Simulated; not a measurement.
# Bands by layer and vacuum level of bilayer SnO, part 4 of 4

Aim: the bands that angle-resolved photoemission would see on bilayer SnO, and the vacuum level. Spin–orbit coupling is left out of the bands unless a step names it.

DFT, LDA, plane-wave PAW, default files, scalar-relativistic.

So far, gap on the k-mesh (eV): step 2 (the crystal that the slab is cut from) 0.141.

## (4) Bands by layer (continued)

Regions along c: top from 12.7 to 18.5 Å, middle from 9.3 to 12.7 Å.

States with weight above 0.08 nearest the zero at M of the zone, within the window kept, -7.7 to 4.9 eV (levels that the program groups as degenerate share a row):

| E (eV) | weight, total | weight, top | weight, middle |
| --- | --- | --- | --- |
| -5.70 | 2.00 | 0.71 | 0.64 |
| -5.32 | 2.00 | 0.80 | 0.48 |
| -2.47 | 2.00 | 0.31 | 1.38 |
| -2.33 | 2.00 | 0.96 | 0.12 |
| -2.31 | 2.00 | 0.97 | 0.08 |
| -1.59 | 2.00 | 0.88 | 0.25 |
| 0.58 | 2.00 | 0.35 | 1.31 |
| 2.77 | 2.00 | 0.88 | 0.25 |
| 3.68 | 2.00 | 0.87 | 0.27 |

States with weight above 0.08 nearest the zero at Γ of the zone, within the window kept, -7.7 to 4.9 eV (levels that the program groups as degenerate share a row):

| E (eV) | weight, total | weight, top | weight, middle |
| --- | --- | --- | --- |
| -3.50 | 1.00 | 0.42 | 0.20 |
| -3.44 | 1.00 | 0.42 | 0.19 |
| -3.03 | 2.00 | 0.95 | 0.14 |
| -3.02 | 2.00 | 0.95 | 0.14 |
| -1.57 | 1.00 | 0.41 | 0.21 |
| -0.02 | 1.00 | 0.32 | 0.39 |
| 1.95 | 1.00 | 0.43 | 0.14 |
| 2.03 | 1.00 | 0.42 | 0.18 |
| 2.49 | 1.00 | 0.41 | 0.19 |
| 3.25 | 2.00 | 0.27 | 1.48 |

States with weight above 0.08 nearest the zero at X of the zone, within the window kept, -7.7 to 4.9 eV (levels that the program groups as degenerate share a row):

| E (eV) | weight, total | weight, top | weight, middle |
| --- | --- | --- | --- |
| -7.46 | 2.00 | 0.92 | 0.20 |
| -5.48 | 2.00 | 0.78 | 0.50 |
| -5.15 | 2.00 | 0.85 | 0.37 |
| -4.82 | 2.00 | 0.89 | 0.26 |
| -4.78 | 2.00 | 0.95 | 0.14 |
| -2.34 | 2.00 | 0.55 | 0.91 |
| -1.51 | 2.00 | 0.87 | 0.29 |
| 1.98 | 2.00 | 0.96 | 0.10 |
| 3.57 | 2.00 | 0.49 | 1.07 |

The largest force component on a free atom is 0.096 eV/Å. The relaxation held a dispersion term that this run leaves out, so the two needn't agree; the term doesn't enter the levels.

## (5) Other settings: basis.ecutwfc = "400 eV"

This step: DFT, LDA, plane-wave PAW, default files, scalar-relativistic; changed: basis.ecutwfc = "400 eV".

Some settings are changed to see whether the read-outs move.

File input.yaml:

```yaml
crystal:
  lattice:
    - [3.7240277757, 0.0, 0.0]
    - [0.0, 3.7240277757, 0.0]
    - [0.0, 0.0, 22.13437104]
  atoms:
    - { symbol: Sn, position: [0.5, 0.0, 0.6549372539] }
    - { symbol: O, position: [0.5, 0.5, 0.6024915804] }
    - { symbol: O, position: [0.0, 0.0, 0.6024915804] }
    - { symbol: Sn, position: [0.0, 0.5, 0.5501468425] }
    - { symbol: Sn, position: [0.5, 0.0, 0.4498531575] }
    - { symbol: O, position: [0.5, 0.5, 0.3975084196] }
    - { symbol: O, position: [0.0, 0.0, 0.3975084196] }
    - { symbol: Sn, position: [0.0, 0.5, 0.3450627461] }
kpoints:
  mp_grid: { grid: [8, 8, 1] }
scf:
  occupations: { method: fermi_dirac, width: 0.02 }
  n_extra_bands: 9
hamiltonian:
  xc: lda
  pseudopotentials: { kind: paw }
output:
  forces: true
  write_potential: true
  volumetric_format: []
  dos:
    projected: true
    de: 0.05
    e_range: [-30, 12]
    method: { smearing: { sigma: 0.12, scheme: gaussian } }
basis:
  ecutwfc: "400 eV"
```

Command:

```bash
dft run input.yaml --threads 4 --pin off --max-ram 12288MiB --backend cpu --events-out ev --progress --plain --runs-dir out
```

Numbers of over 12 decimals in the logs are rounded to 6 here.

The program printed:

```text
Warning: basis.ecutwfc = 400 eV is below the records' recommended 420 eV, and the density's cutoff is lower with it unless basis.ecutrho_ratio is high enough to keep the records' density cutoff: compare with a run at a higher cutoff
[...]
Crystal: 8 atoms, lattice volume = 306.968 Å³
Basis set: ecut = 400 eV, 5545 PW (Γ)
Bands: 49, of which v1, the nominal top of the filled ones, is band 40 counted from 1 (39 counted from 0)
Symmetry: 16 space group operations
[...]
k-points: 15 of 64
[...]
SCF iter   1: F=—  HF=-25739.197889 eV  |F-HF|=—  |Δ(HF+E_count)|=         —  Δρ=1.02e-2  dr2=2.46e-1  ethr=1.77e-3  ⟨swp⟩=9.0  Hψ=3551  notcnv=0
[...]
SCF iter   8: F=-25739.133692 eV  HF=-25739.133692 eV  |F-HF|=1.99e-9  |Δ(HF+E_count)|=   3.95e-8  Δρ=1.17e-6  dr2=5.18e-9  ethr=1.25e-10  ⟨swp⟩=21.1  Hψ=6587  notcnv=0
SCF 1 converged in 8 iterations: F = -25739.133692 eV  dr2 = 5.18e-9
[...]
SCF converged after 8 iterations
Free energy (F): -25739.133692 eV
[...]
Internal energy: -25739.133692 eV  (E = F + TS)
E sigma→0 (E₀):  -25739.133692 eV
Entropy (-TS):   -0.000000 eV (-0.000 meV/atom)
Fermi energy:    2.118237 eV
[...]
--- Forces (eV/Å), atoms counted from 1 ---
  atom   1  Sn    -0.00000000     0.00000000     0.09722607
  atom   2  O     -0.00000000     0.00000000     0.02106876
  atom   3  O      0.00000000     0.00000000     0.02106876
  atom   4  Sn     0.00000000     0.00000000     0.05425542
  atom   5  Sn     0.00000000     0.00000000    -0.05425542
  atom   6  O      0.00000000     0.00000000    -0.02106876
  atom   7  O     -0.00000000     0.00000000    -0.02106876
  atom   8  Sn    -0.00000000     0.00000000    -0.09722607
  max |Σ_I F_I| component: 2.22e-16 eV/Å
--- Band table (eV; the first three rows and the last of 15) ---
  k-point 0: bands = [... 36 lower, -1.1968, -1.1968, 0.2468, 1.8031, 3.7723, 3.8496, 4.3114, 5.0712, ... 5 higher]
  k-point 1: bands = [... 36 lower, -1.3321, -0.8429, 0.2985, 1.8213, 3.9927, 4.2172, 4.4334, 4.7258, ... 5 higher]
  k-point 2: bands = [... 36 lower, -1.5092, -0.4277, 0.3942, 1.3346, 3.9560, 4.8094, 4.8998, 5.4079, ... 5 higher]
  k-point 14: bands = [... 36 lower, -0.4928, -0.4928, 0.2289, 0.2289, 2.3989, 2.3989, 4.5964, 4.5964, ... 5 higher]
```

The job ended after 5.3 s (4 threads of Arm Neoverse V1, shared host; peak memory 0.68 GiB).

This step gave:

```yaml
free_energy: -25739.1337 eV
fermi_energy: 2.118 eV
gap_on_the_k_mesh: 0.5776 eV
share_of_occupied_states_in_no_projected_shell: 0.0032 of the occupied states in the window
```

The DOS has structure finer than the step of the table below, so its rows give means over 2 eV, whole bins alone (the curve runs from -23.6 to 4.57 eV). Peaks (eV: height): total -21.2: 105; O 2p -5.9: 5.65, -5.4: 5.42, -3.1: 4.51, -2.6: 4.85; Sn 5s -8.9: 1.92, -8.5: 1.91, -2.2: 1.70, -1.4: 2.64; Sn 5p -1.4: 3.05, 2.2: 4.18, 2.8: 3.80, 4.2: 3.31; O 2s -21.7: 3.16, -18.3: 3.35, -17.9: 4.20, -17.4: 2.63.

Table of DOS by E, zero at the valence-band maximum; means over each step; values in states/eV/cell:

| E (eV) | total | O 2p | Sn 5s | Sn 5p | O 2s | Sn 4d |
| --- | --- | --- | --- | --- | --- | --- |
| -22 | 18.7 | 0.0759 | 0.0257 | 0.0884 | 0.513 | 18.0 |
| -20 | 2.19 | 0.00919 | 0.101 | 0.146 | 0.540 | 1.40 |
| -18 | 3.06 | 0.0160 | 0.0697 | 0.332 | 2.14 | 0.484 |
| -16 | 0.0171 | 1.0e-5 | 4.7e-6 | 1.4e-4 | 0.0146 | 0.00229 |
| -14 | 0 | 0 | 0 | 0 | 0 | 0 |
| -12 | 0 | 0 | 0 | 0 | 0 | 0 |
| -10 | 0.465 | 0.218 | 0.206 | 0.0359 | 0.00282 | 0.00195 |
| -8 | 2.70 | 1.32 | 1.16 | 0.106 | 0.0962 | 0.00942 |
| -6 | 4.36 | 2.92 | 0.395 | 0.873 | 0.110 | 0.0298 |
| -4 | 3.94 | 3.13 | 0.134 | 0.540 | 0.0686 | 0.0262 |
| -2 | 4.15 | 2.15 | 0.949 | 0.987 | 0.0200 | 0.0108 |
| 0 | 0.465 | 0.132 | 0.160 | 0.143 | 0.0136 | 9.0e-4 |
| 2 | 2.84 | 0.369 | 0.240 | 1.81 | 0.207 | 0.00422 |

Simulated valence spectra by photon energy, shown to 13 eV, since a deeper line would dwarf them at some energies; the 100 % can be that line's tail at the edge; this run's widths, added to any smearing of the DOS itself: Gaussian 0.2 eV, Lorentzian 0.2 eV plus 0.03 an eV of depth. Table of intensity by binding energy, zero at the valence-band maximum; values in % of the maximum within 13 eV:

| binding energy (eV) | 21.2 eV | 40.8 eV | 100 eV | 1486.7 eV | 5414.7 eV |
| --- | --- | --- | --- | --- | --- |
| -1.0 | 1.39 | 1.60 | 1.66 | 3.62 | 1.89 |
| -0.5 | 2.19 | 2.38 | 2.50 | 4.87 | 3.11 |
| 0.0 | 8.15 | 8.33 | 9.01 | 15.8 | 14.9 |
| 0.5 | 11.2 | 10.7 | 11.4 | 20.9 | 19.9 |
| 1.0 | 14.2 | 13.4 | 14.0 | 23.2 | 21.5 |
| 1.5 | 63.5 | 58.1 | 60.9 | 97.8 | 97.7 |
| 2.0 | 42.1 | 39.8 | 41.5 | 58.5 | 56.7 |
| 2.5 | 91.4 | 90.4 | 91.1 | 59.0 | 47.2 |
| 3.0 | 99.6 | 99.6 | 99.6 | 43.4 | 26.4 |
| 3.5 | 84.4 | 84.3 | 84.6 | 39.0 | 22.4 |
| 4.0 | 87.0 | 87.3 | 87.6 | 38.8 | 20.2 |
| 4.5 | 77.0 | 77.4 | 77.9 | 37.1 | 19.7 |
| 5.0 | 81.0 | 80.7 | 81.2 | 41.3 | 23.1 |
| 5.5 | 95.2 | 94.2 | 95.1 | 53.9 | 33.3 |
| 6.0 | 93.8 | 93.0 | 95.1 | 67.3 | 46.7 |
| 6.5 | 65.6 | 65.1 | 66.9 | 53.3 | 37.7 |
| 7.0 | 36.7 | 37.8 | 40.9 | 45.3 | 36.3 |
| 7.5 | 26.4 | 28.2 | 31.1 | 40.5 | 34.7 |
| 8.0 | 38.2 | 40.8 | 44.8 | 59.4 | 55.8 |
| 8.5 | 43.2 | 45.8 | 49.5 | 66.0 | 63.9 |
| 9.0 | 35.7 | 37.6 | 40.3 | 57.0 | 54.8 |
| 9.5 | 12.2 | 13.4 | 14.4 | 25.3 | 20.3 |
| 10.0 | 4.34 | 5.43 | 5.84 | 14.7 | 8.28 |
| 10.5 | 2.46 | 3.60 | 3.90 | 13.0 | 5.81 |
| 11.0 | 1.68 | 2.91 | 3.17 | 13.1 | 5.05 |
| 11.5 | - | 2.61 | 2.87 | 13.8 | 4.87 |
| 12.0 | - | 2.49 | 2.77 | 14.9 | 4.97 |
| 12.5 | - | 2.49 | 2.81 | 16.5 | 5.27 |

Spectra as before, but with a recipe of its own (widths, and in some runs the light), which changes peak heights and what is resolved: Gaussian 0.2 eV, Lorentzian 0.2 eV plus 0.03 times the binding energy, linear light, analyser at 54.7°, emission 0° from the normal, Fermi edge at 20 K; some photon energies differ too.

Side by side:

| quantity | this run | base run | difference |
| --- | --- | --- | --- |
| ionisation potential, upper face (eV) | 4.632 | 4.6316 | 4.0e-4 |
| upper vacuum level less the lowest empty level (Kohn–Sham affinity) (eV) | 4.0543 | 4.0538 | 5.0e-4 |
| gap on the k-mesh (eV) | 0.57762 | 0.57781 | -1.9e-4 |

The ionisation potential, upper vacuum level less the lowest empty level (Kohn–Sham affinity) and gap on the k-mesh move by 0.00 eV at most against the base run, so this change doesn't matter for them.

## (6) Summary of results

* ionisation potential: 4.63 eV
* electron affinity (Kohn–Sham): 4.05 eV

**Reading.** The valence top of bilayer SnO lies 4.63 eV below the vacuum and the lowest empty level 4.05 eV. The gap on the path is indirect, from a point between M and Γ to M. The scalar-relativistic gap is 0.44 eV wider than in the crystal as given, the usual direction, since the bands that disperse along the stacking narrow in few sheets; relaxation of the sheet may add to it. At 21.2 eV the valence spectrum has its highest listed peaks within 10.8 eV at 2.8 eV (O 2p), 3.0 eV (O 2p), 3.8 eV (O 2p), 5.4 eV (O 2p) and 5.9 eV (O 2p). At 1486.7 eV the valence spectrum has its highest listed peaks within 13 eV at 1.5 eV (Sn 5s), 2.3 eV (Sn 5s), 3.8 eV (mixed, Sn 5p leading), 6.0 eV (mixed, Sn 5p leading) and 8.5 eV (Sn 5s), and the deeper Sn 4d line at 21.2 eV is higher still (without the spin–orbit splitting that a measurement shows). The shell named is the one with most of the intensity, cross sections included, not always the one with most states there. In the main run, from 1486.7 eV towards hard X-rays the Sn 5s share grows by 10 points, as its cross section falls more slowly with photon energy than those of the shells it gains on. Semilocal functionals put filled localised shells such as Sn 4d too near the top of the filled states. Spin–orbit coupling is left out, which matters for the heavy atoms here. The affinity uses the Kohn–Sham gap, which is too small, so the true affinity is lower and the true ionisation potential usually higher.

[Logs are printed without paths, hosts, clocks, repeated set-up lines and the standing remarks that a program may print on its own settings, such as how far it seeks lower states.]

[Hosts, paths, dates, database ids (printed as entryN), source tags and the programs' standing remarks are cut or masked in the printed files.]

[Maps of the electrostatic potential energy from the program leave out the sawtooth potential of an applied field or a dipole correction, so their vacuum need not be flat; work functions include it.]
